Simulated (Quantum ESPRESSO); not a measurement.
Computed results, one entry a study.

```
K (Im-3m): electron-phonon coupling
1.0
    -2.52249    2.52249    2.52249
     2.52249   -2.52249    2.52249
     2.52249    2.52249   -2.52249
K
1
Direct
  0.00000 0.00000 0.00000
# method: DFT LDA, scalar-relativistic, plane waves, PseudoDojo norm-conserving pseudopotentials
# program: Quantum ESPRESSO 7.5
# settings of one run: cutoff 72 Ry, 12×12×12 k-mesh, Marzari-Vanderbilt occupations, smearing width 0.02 Ry, response threshold 1.00e-18, electron phonon on, 4×4×4 q-mesh
# notes: The database entry behind the starting cell lists a temperature near 5 K. These are harmonic frequencies at zero temperature: anharmonic shifts and linewidths and thermal expansion are left out. In a metal the frequencies hang on the k mesh and the smearing, most of all near Kohn anomalies.
# space group after relaxation: Im-3m
# volume per atom: 64.2 Å³
# q mesh: 4×4×4
# lowest mode on the q mesh (acoustic ones at the zone centre apart): 12.3 cm⁻¹
# zero-point energy per atom: 10.1 meV
# heat capacity at 300 K: 24.8 J/(mol atoms K)
# vibrational entropy at 300 K: 60.7 J/(mol atoms K)
# coupling constant for broadenings of 0.01 to 0.04 Ry: 0.13 to 0.13
# logarithmic mean frequency over the same range: 71 to 73 K
# imaginary modes on the q mesh: none
```

Wall times in the study that this comes from, which may hold more runs than are used here (LDA, K, 1 atom), on shared hosts:

| program | run | k-mesh | cutoff | q-mesh | hardware | runs | wall time |
| --- | --- | --- | --- | --- | --- | --- | --- |
| Quantum ESPRESSO's pw.x | SCF | 6×6×6 | 72 Ry | – | 4 MPI ranks of Arm Neoverse V1 | 1 | 3.2 s |
| Quantum ESPRESSO's pw.x | cell relaxation | 10×10×10 | 86 Ry | – | 4 MPI ranks of Arm Neoverse V1 | 1 | 2 min |
| Quantum ESPRESSO's pw.x | SCF | 12×12×12 | 72 Ry | – | 4 MPI ranks of Arm Neoverse V1 | 2 | 14 s each |
| Quantum ESPRESSO's pw.x | SCF | 24×24×24 | 72 Ry | – | 4 MPI ranks of Arm Neoverse V1 | 1 | 67 s |
| Quantum ESPRESSO's ph.x | phonons by linear response | 12×12×12 | 72 Ry | 4×4×4 | 4 MPI ranks of Arm Neoverse V1 | 1 | 59 min |
| Quantum ESPRESSO's q2r.x | real-space force constants | 12×12×12 | 72 Ry | 4×4×4 | 1 thread of Arm Neoverse V1 | 1 | 0.47 s |
| Quantum ESPRESSO's matdyn.x | phonon dispersion | 12×12×12 | 72 Ry | 4×4×4 | 1 thread of Arm Neoverse V1 | 1 | 0.46 s |
| Quantum ESPRESSO's matdyn.x | phonon density of states, Eliashberg function | 12×12×12 | 72 Ry | 4×4×4 | 1 thread of Arm Neoverse V1 | 1 | 4.9 s |

Each time is that of one step. Some steps read the files of earlier runs, which need not all be listed here.

[Host names and launcher messages were left out of these logs when they were recorded.]

[Logs are printed without paths, hosts, clocks, repeated set-up lines and the standing remarks that a program may print on its own settings, such as how far it seeks lower states.]

[Hosts, paths, dates, database ids (printed as entryN), source tags and the programs' standing remarks are cut or masked in the printed files.]
